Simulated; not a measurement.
# What Li2HN (R3m) distorts into, part 3 of 4

Aim: this structure of Li2HN (R3m) is to be tested for unstable modes, and one is followed downhill.

DFT LDA, scalar-relativistic, plane waves, PAW; PAW set soft_1.

So far. Step 4 (The mode frozen in, largest atomic shift 0.22 Å): The run ends at a pressure of -0.98 GPa, with forces up to 0.92 eV/Å. Step 5 (Energy along the mode, all amplitudes (two of the runs …): The lowest of the steps tried is at 0.22 Å, 1.49 meV/atom below the parent; the bottom of the well need not coincide with a step.

## Step 7: The new phase in its own primitive cell

The relaxed structure is symmetrised, reduced to its primitive cell and relaxed tightly, as its phonons need.

Contents of input.yaml:

```yaml
crystal:
  lattice:
    - [2.3459680385, -7.6039651754, 0.0]
    - [2.3459680385, 7.6039651754, 0.0]
    - [-2.3340481926, 0.0, 2.4573939656]
  atoms:
    - { symbol: Li, position: [0.4359172601, 0.5914558815, 0.5147564814] }
    - { symbol: Li, position: [0.0893042268, 0.9061159427, 0.4179526468] }
    - { symbol: Li, position: [0.7517463288, 0.2546162418, 0.4957576074] }
    - { symbol: Li, position: [0.2546162418, 0.7517463288, 0.4957576074] }
    - { symbol: Li, position: [0.9061159427, 0.0893042268, 0.4179526468] }
    - { symbol: Li, position: [0.5914558815, 0.4359172601, 0.5147564814] }
    - { symbol: H, position: [0.8719175307, 0.8719175307, 0.6060941521] }
    - { symbol: H, position: [0.4625406202, 0.1389084374, 0.0048107798] }
    - { symbol: H, position: [0.1389084374, 0.4625406202, 0.0048107798] }
    - { symbol: "N", position: [0.6752917377, 0.3406650939, 0.9780829262] }
    - { symbol: "N", position: [0.3406650939, 0.6752917377, 0.9780829262] }
    - { symbol: "N", position: [0.0165547504, 0.0165547504, 0.0132341238] }
kpoints:
  mp_grid: { grid: [8, 8, 10] }
hamiltonian:
  xc: lda
  pseudopotentials: { kind: paw, paw: { folder: soft_1 }, xc_functional: pbe }
scf:
  occupations: { method: fixed }
output:
  forces: true
  stress: true
  eigenvalues: true
relax:
  adjacent_minimum: "off"
  f_tol: 0.001
  max_steps: 60
  cell: { stress_tol: 0.01 }
```

Launch:

```
dft run input.yaml --threads 4 --pin off --max-ram 10240MiB --backend cpu --events-out ev --progress --plain --runs-dir out
```

Numbers of over 12 decimals in the logs are rounded to 6 here.

The program printed:

```text
[...]
- { symbol: Li, position: [0.906114, 0.089309, 0.417948] }
    - { symbol: Li, position: [0.591450, 0.435915, 0.514740] }
    - { symbol: H, position: [0.871923, 0.871923, 0.606048] }
    - { symbol: H, position: [0.462539, 0.138910, 0.00485217] }
    - { symbol: H, position: [0.138910, 0.462539, 0.00485217] }
    - { symbol: N, position: [0.675292, 0.340668, 0.978088] }
    - { symbol: N, position: [0.340668, 0.675292, 0.978088] }
    - { symbol: N, position: [0.016550, 0.016550, 0.013221] }
[key lines of the parts left out:]
SCF converged after 4 iterations
Free energy (F): -2385.131918 eV
Fermi energy:    3.430411 eV
P = ⅓ Tr σ = -0.0010 GPa (-0.010 kbar)
```

Run time: 38 s. Hardware: 4 threads of Intel Xeon Platinum 8375C at 2.90GHz (Ice Lake), shared host; peak memory 1 GiB.

Little changed from the start: no atom moved by 0.005 Å and no cell edge by 0.1 %.

This step gave:

* pressure: -9.90e-4 GPa
* direct gap on mesh: 2.865 eV

The largest force component left is 0.51 meV/Å and the pressure is -0.001 GPa, within the tolerances set. The cell now holds 7.31 Å³/atom.

## Step 8: Modes of the new phase, k-mesh 8×8×10

A relaxed structure may still be a saddle point, so its zone-centre modes are computed. The response to a homogeneous field gives the Born charges and the dielectric tensor.

Contents of input.yaml:

```yaml
crystal:
  lattice:
    - [2.3457958532, -7.6047621939, 0.000106327]
    - [2.3457958532, 7.6047621939, 0.000106327]
    - [-2.3337655049, 0.0, 2.4571232106]
  atoms:
    - { symbol: Li, position: [0.4359152096, 0.5914502296, 0.5147399585] }
    - { symbol: Li, position: [0.0893089286, 0.9061140941, 0.4179479381] }
    - { symbol: Li, position: [0.7517501203, 0.2546145465, 0.4957620136] }
    - { symbol: Li, position: [0.2546145465, 0.7517501203, 0.4957620136] }
    - { symbol: Li, position: [0.9061140941, 0.0893089286, 0.4179479381] }
    - { symbol: Li, position: [0.5914502296, 0.4359152096, 0.5147399585] }
    - { symbol: H, position: [0.8719229949, 0.8719229949, 0.6060480827] }
    - { symbol: H, position: [0.462538518, 0.1389101725, 0.0048521656] }
    - { symbol: H, position: [0.1389101725, 0.462538518, 0.0048521656] }
    - { symbol: "N", position: [0.6752915867, 0.3406679744, 0.9780881813] }
    - { symbol: "N", position: [0.3406679744, 0.6752915867, 0.9780881813] }
    - { symbol: "N", position: [0.0165496767, 0.0165496767, 0.0132205622] }
kpoints:
  mp_grid: { grid: [8, 8, 10] }
hamiltonian:
  xc: lda
  pseudopotentials: { kind: paw, paw: { folder: soft_1 }, xc_functional: pbe }
scf:
  occupations: { method: fixed }
output:
  eigenvalues: true
phonons:
  method: dfpt
  dielectric: true
  rigid_motions: translations
```

The program printed:

```text
[...]
Crystal: 12 atoms, lattice volume = 87.670 Å³
Basis set: ecut = 420 eV, 1727 PW (Γ), exchange–correlation on 108×108×48 points (8 copies of the dense FFT grid, shifted against one another)
Bands: 30, of which v1, the nominal top of the filled ones, is band 18 counted from 1 (17 counted from 0)
Symmetry: 2 space group operations
k-points: 324 of 640 (irreducible under 1 space group operation, time reversal used)
[...]
SCF iter   1: F=—  HF=-2386.531576 eV  |F-HF|=—  |Δ(HF+E_count)|=         —  Δρ=7.17e-2  dr2=5.44e0  ethr=3.10e-3  ⟨swp⟩=4.3  Hψ=34082  notcnv=0  defer=2898
[...]
SCF iter  10: F=-2385.131919 eV  HF=-2385.131919 eV  |F-HF|=4.55e-13  |Δ(HF+E_count)|=  8.59e-11  Δρ=1.05e-7  dr2=9.55e-12  ethr=1.00e-12  ⟨swp⟩=12.3  Hψ=62203  notcnv=0
SCF 1 converged in 10 iterations: F = -2385.131919 eV  dr2 = 9.55e-12
[...]
NSCF: frozen V_eff on 4 k-points
DFPT response loops at Γ: preconditioner auto → Resta (q_TF=auto, 2.352 Å⁻¹)  ε∞=5.0 (no band partly filled); β = 1.00, the filter's whole step (`scf.mixing.beta` (0.50) is not read by the response loops at its default; to damp them type it under 1.00, their step now; it binds the ground state too); Broyden in place of MSR1
── the response to a field inside a basis, on 8×8×10 k-points: an SCF that follows is theirs, and a resumed run solves both again ──
Bands: 19, of which v1, the nominal top of the filled ones, is band 18 counted from 1 (17 counted from 0)
k-points: 180 of 640 (time reversal used)
[...]
Eigensolver: Dense (180 Hₖ)
SCF iter   1: F=—  HF=-2385.127159 eV  |F-HF|=—  |Δ(HF+E_count)|=         —  Δρ=2.18e-4  dr2=8.69e-6  ethr=1.00e-1
[...]
SCF iter   4: F=-2385.127161 eV  HF=-2385.127161 eV  |F-HF|=1.36e-11  |Δ(HF+E_count)|=   2.06e-8  Δρ=2.65e-6  dr2=4.83e-9  ethr=7.22e-10
SCF 1 converged in 4 iterations: F = -2385.127161 eV  dr2 = 4.83e-9
[...]
SCF converged after 10 iterations
Free energy (F): -2385.131919 eV
[...]
Internal energy: -2385.131919 eV  (E = F + TS)
E sigma→0 (E₀):  -2385.131919 eV
Fermi energy:    3.430410 eV
[...]
--- Band table (eV; the first three rows and the last of 324) ---
  k-point 0: bands = [... 14 lower, 2.4283, 2.8154, 3.2858, 3.4304, 6.6955, 6.7200, 6.8245, 11.7242, ... 8 higher]
  k-point 1: bands = [... 14 lower, 2.3982, 2.6392, 2.9780, 3.2606, 7.1723, 7.2895, 7.3011, 11.7950, ... 8 higher]
  k-point 2: bands = [... 14 lower, 2.2925, 2.3564, 2.4976, 2.8485, 7.5611, 8.3668, 8.5114, 11.0139, ... 8 higher]
  k-point 323: bands = [... 14 lower, 1.4493, 1.4616, 1.6646, 1.7087, 5.7835, 7.2974, 7.5253, 11.6533, ... 8 higher]
--- Phonons (Γ-DFPT): 21 representative perturbations + reference, on 324 of 640 k-points (Σ response iterations 64) ---
  k mesh reduced under 1 symmetry operation, with k and −k counted as one. Each operation leaves every solved perturbation unchanged. A smaller set is not considered because the run solves the response to a homogeneous field
  ASR residual: 3.771e-5 → 0.000e0 eV/Å²; symmetrization residual: 7.045e-7 eV/Å²
  ASR residual per site (eV/Å²): 8.36e-6 6.99e-6 8.67e-6 8.67e-6 6.99e-6 8.36e-6 6.19e-6 1.27e-5 1.27e-5 2.77e-5 2.77e-5 3.77e-5
  Γ frequencies (cm⁻¹): 0.00 0.00 0.00 139.98 174.17 185.33 213.07 216.46 235.91 311.72 314.89 353.15 357.03 364.18 373.44 383.71 391.19 406.04 424.35 424.73 488.03 490.11 527.88 545.60 566.76 639.01 640.51 822.16 939.24 982.58 1013.22 1051.78 1056.68 3175.49 3175.81 3236.08
  ε∞ (high-frequency dielectric tensor):
        3.607755     0.000000    -0.090865
        0.000000     4.021698    -0.000000
       -0.090865    -0.000000     3.887808
  ε⁰ (static dielectric tensor: ions relaxed, cell fixed):
       12.969506    -0.000000    -2.812666
       -0.000000    12.775093     0.000000
       -2.812666     0.000000    11.612852
  ε⁰ − ε∞ (ionic part):
        9.361751    -0.000000    -2.721800
       -0.000000     8.753394     0.000000
       -2.721800     0.000000     7.725044
  softest optical mode at Γ: 139.98 cm⁻¹; the repairs (sum rule, projections) moved no ω² at Γ by more than (3.24 cm⁻¹)²
  Born effective charges Z* (e; rows j = field, columns β = displacement):
    site 0:
         0.82631   -0.00371   -0.04227
        -0.01013    0.84090   -0.04455
        -0.00835   -0.02586    0.84140
    site 1:
         0.86071   -0.01289    0.00814
        -0.04360    0.87776    0.00459
        -0.03993   -0.00134    0.88101
    site 2:
         0.85223   -0.00446   -0.01449
        -0.00741    0.85891   -0.01556
        -0.00603   -0.02782    0.84482
    site 3:
         0.85223    0.00446   -0.01449
         0.00741    0.85891    0.01556
        -0.00603    0.02782    0.84482
    site 4:
         0.86071    0.01289    0.00814
         0.04360    0.87776   -0.00459
        -0.03993    0.00134    0.88101
    site 5:
         0.82631    0.00371   -0.04227
         0.01013    0.84090    0.04455
        -0.00835    0.02586    0.84140
    site 6:
         0.27932    0.00000    0.04176
         0.00000    0.34627   -0.00000
         0.08954   -0.00000   -0.16030
    site 7:
        -0.17509    0.02432    0.01277
         0.02881    0.34412    0.01581
         0.00895    0.00805    0.32287
    site 8:
        -0.17509   -0.02432    0.01277
        -0.02881    0.34412   -0.01581
         0.00895   -0.00805    0.32287
    site 9:
        -1.53262   -0.03119   -0.00267
         0.01267   -2.03228   -0.04225
         0.02336   -0.01014   -2.01856
    site 10:
        -1.53262    0.03119   -0.00267
[...]
site 11:
[...]
Z* charge neutrality: 3.418e-3 e pre-enforcement
  solved inside a basis spanned on kpoints, on 8×8×10 k-points, its susceptibility summed on 10×10×14: ε∞ is read to err by 1.2e-2, Z* by 7.9e-3 e (field_mesh: kpoints solves on kpoints); Z* is corrected for what the basis lacks
  optical modes at Γ without the LO–TO term, one row a degenerate level:
      ω (cm⁻¹)  modes    IR ((D/Å)²/amu)
[...]
optical modes at Γ + LO–TO along q̂ = [1.0000, 0.0000, 0.0000]:
      ω (cm⁻¹)  modes    IR ((D/Å)²/amu)
[...]
optical modes at Γ + LO–TO along q̂ = [0.0000, 1.0000, 0.0000]:
      ω (cm⁻¹)  modes    IR ((D/Å)²/amu)
[...]
optical modes at Γ + LO–TO along q̂ = [0.0000, 0.0000, 1.0000]:
      ω (cm⁻¹)  modes    IR ((D/Å)²/amu)
[...]
613.61      1            27.3936
        639.04      1             0.1994
        640.51      1             0.1240
        824.04      1             1.0995
        940.09      1             0.4342
        982.58      1             1.7901
       1013.22      1             0.0088
       1051.78      1             0.7474
       1062.98      1             2.7928
       3175.52      1             0.1976
       3175.81      1             0.0089
       3236.18      1             0.2364
```

The job ended after 8 min (4 threads; peak memory 3.7 GiB).

This step gave:

* sum-rule residual before enforcement: 3.77e-5 eV/Å²
* miss of the charge sum rule: 0.003418 e
* estimated error of the dielectric tensor: 0.01223
* estimated error of the Born charges: 0.007943 e
* point group: m
* highest optical mode at the zone centre (no LO-TO term): 3236 cm⁻¹
* lowest optical zone-centre mode: 140.0 cm⁻¹
* mean high-frequency dielectric constant: 3.839
* largest Born charge (third of the trace): -1.883 e
* mean static dielectric constant: 12.45
* top of the zone-centre spectrum with the field: 3236 cm⁻¹

Without the LO-TO term. Patterns of degenerate modes are one choice out of their space. The modes at Γ (shares of kinetic energy by element, %); the lowest 24 and highest 6 of 36:

```
mode  frequency (cm⁻¹)  symmetry  Li %  H %  N %
   1               0.0  acoustic    48    3   48
   2               0.0  acoustic    48    3   48
   3               0.0  acoustic    48    3   48
   4             140.0        A'    73   14   12
   5             174.2       A''    79    2   19
   6             185.3        A'    77    1   23
   7             213.1        A'    57    3   39
   8             216.5       A''    88    3    8
   9             235.9       A''    56    6   38
  10             311.7       A''    22    6   72
  11             314.9        A'    49    8   43
  12             353.1        A'    31    4   65
  13             357.0       A''    38    7   56
  14             364.2        A'    29    3   68
  15             373.4       A''    49    5   46
  16             383.7        A'    57    2   41
  17             391.2       A''    45    3   52
  18             406.0        A'    67    3   31
  19             424.4        A'    56    1   43
  20             424.7       A''    77    2   20
  21             488.0       A''    90    1    8
  22             490.1        A'    95    4    0
  23             527.9       A''    96    0    3
  24             545.6       A''    96    2    2
  31            1013.2       A''    11   88    1
  32            1051.8       A''    11   89    0
  33            1056.7        A'    12   87    0
  34            3175.5        A'     0   93    7
  35            3175.8       A''     0   93    7
  36            3236.1        A'     0   93    7
```

Displacements in mode 4 (140.0 cm⁻¹), the largest set to 1:
```
Li1  0.14 -0.27 -0.01
Li2  0.21 -0.45 -0.32
Li3 -0.13  0.15  0.11
Li4 -0.13 -0.15  0.11
Li5  0.21  0.45 -0.32
Li6  0.14  0.27 -0.01
H7   1.00  0.00  0.53
H8  -0.06  0.12  0.07
H9  -0.06 -0.12  0.07
N10 -0.08 -0.05 -0.02
N11 -0.08  0.05 -0.02
N12 -0.13  0.00  0.22
```

Displacements in mode 17 (391.2 cm⁻¹), the largest set to 1:
```
Li1  1.00 -0.23  0.77
Li2 -0.72 -0.51 -0.23
Li3  0.25  0.20  0.87
Li4 -0.25  0.20 -0.87
Li5  0.72 -0.51  0.23
Li6 -1.00 -0.23 -0.77
H7   0.00 -0.82  0.00
H8   0.86 -0.76 -0.02
H9  -0.86 -0.76  0.02
N10  0.97  0.68  0.51
N11 -0.97  0.68 -0.51
N12  0.00 -0.67  0.00
```

(Continued in part 4 of 4.)

[Logs are printed without paths, hosts, clocks, repeated set-up lines and the standing remarks that a program may print on its own settings, such as how far it seeks lower states.]

[Hosts, paths, dates, database ids (printed as entryN), source tags and the programs' standing remarks are cut or masked in the printed files.]
